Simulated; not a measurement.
All by the program, r2SCAN, independent particles, without spin-orbit coupling, without spin polarisation; meshes and broadenings differ.

Order these by Drude plasma energy along the first axis, lowest first.
A. SiNi3 (Pm-3m), 11.1 Å³ an atom
B. TiTe2 (P-3m1), 26.8 Å³ an atom
C. ZrSi2 (Cmcm), 16.7 Å³ an atom
D. TiSi2 (Fddd), 14.0 Å³ an atom

A (1.94 eV), B (3.21 eV), C (3.92 eV), D (5.43 eV).

For reference: TiSi2, a metal, with a Drude term, main peak of the conductivity above 1 eV at 5.62 eV; SiNi3, a metal, with a Drude term, main peak of the conductivity above 1 eV at 1.17 eV; ZrSi2, a metal, with a Drude term, main peak of the conductivity above 1 eV at 5.63 eV; TiTe2, a metal, with a Drude term, main peak of the conductivity above 1 eV at 8.65 eV.

Wall times in the study that this comes from, which may hold more runs than are used here, on shared hosts:

| run | level | formula | atoms | k-mesh | cutoff | dense mesh | hardware | wall time |
| --- | --- | --- | --- | --- | --- | --- | --- | --- |
| SCF and bands | PBE | TiSi2 | 6 | 6×6×6 | 420 eV | – | 4 threads of Arm Neoverse V2 | 3.6 s |
| SCF and optical response | r2SCAN | TiSi2 | 6 | 6×6×6 | 500 eV | 8×8×8 | 4 threads of Arm Neoverse V2 | 2.3 min |
| SCF and optical response | r2SCAN | SiNi3 | 4 | 8×8×8 | 500 eV | 10×10×10 | 4 threads of Intel Xeon Platinum 8488C (Sapphire Rapids) | 41 s |
| SCF and bands | PBE | ZrSi2 | 6 | 6×6×6 | 420 eV | – | 4 threads of Arm Neoverse V1 | 4.9 s |
| SCF and optical response | r2SCAN | ZrSi2 | 6 | 6×6×6 | 500 eV | 6×6×6 | 4 threads of Arm Neoverse V1 | 4.4 min |
| SCF and bands | PBE | TiTe2 | 3 | 7×7×4 | 420 eV | – | 4 threads of Intel Xeon Platinum 8488C (Sapphire Rapids) | 7.2 s |
| SCF and optical response | r2SCAN | TiTe2 | 3 | 9×9×5 | 500 eV | 12×12×5 | 4 threads of Intel Xeon Platinum 8488C (Sapphire Rapids) | 8.3 min |
| SCF and bands | PBE, spin-polarised | SiNi3 | 4 | 6×6×6 | 420 eV | – | 4 threads of Intel Xeon at 2.50GHz (Skylake/Cascade Lake) | 28 s |
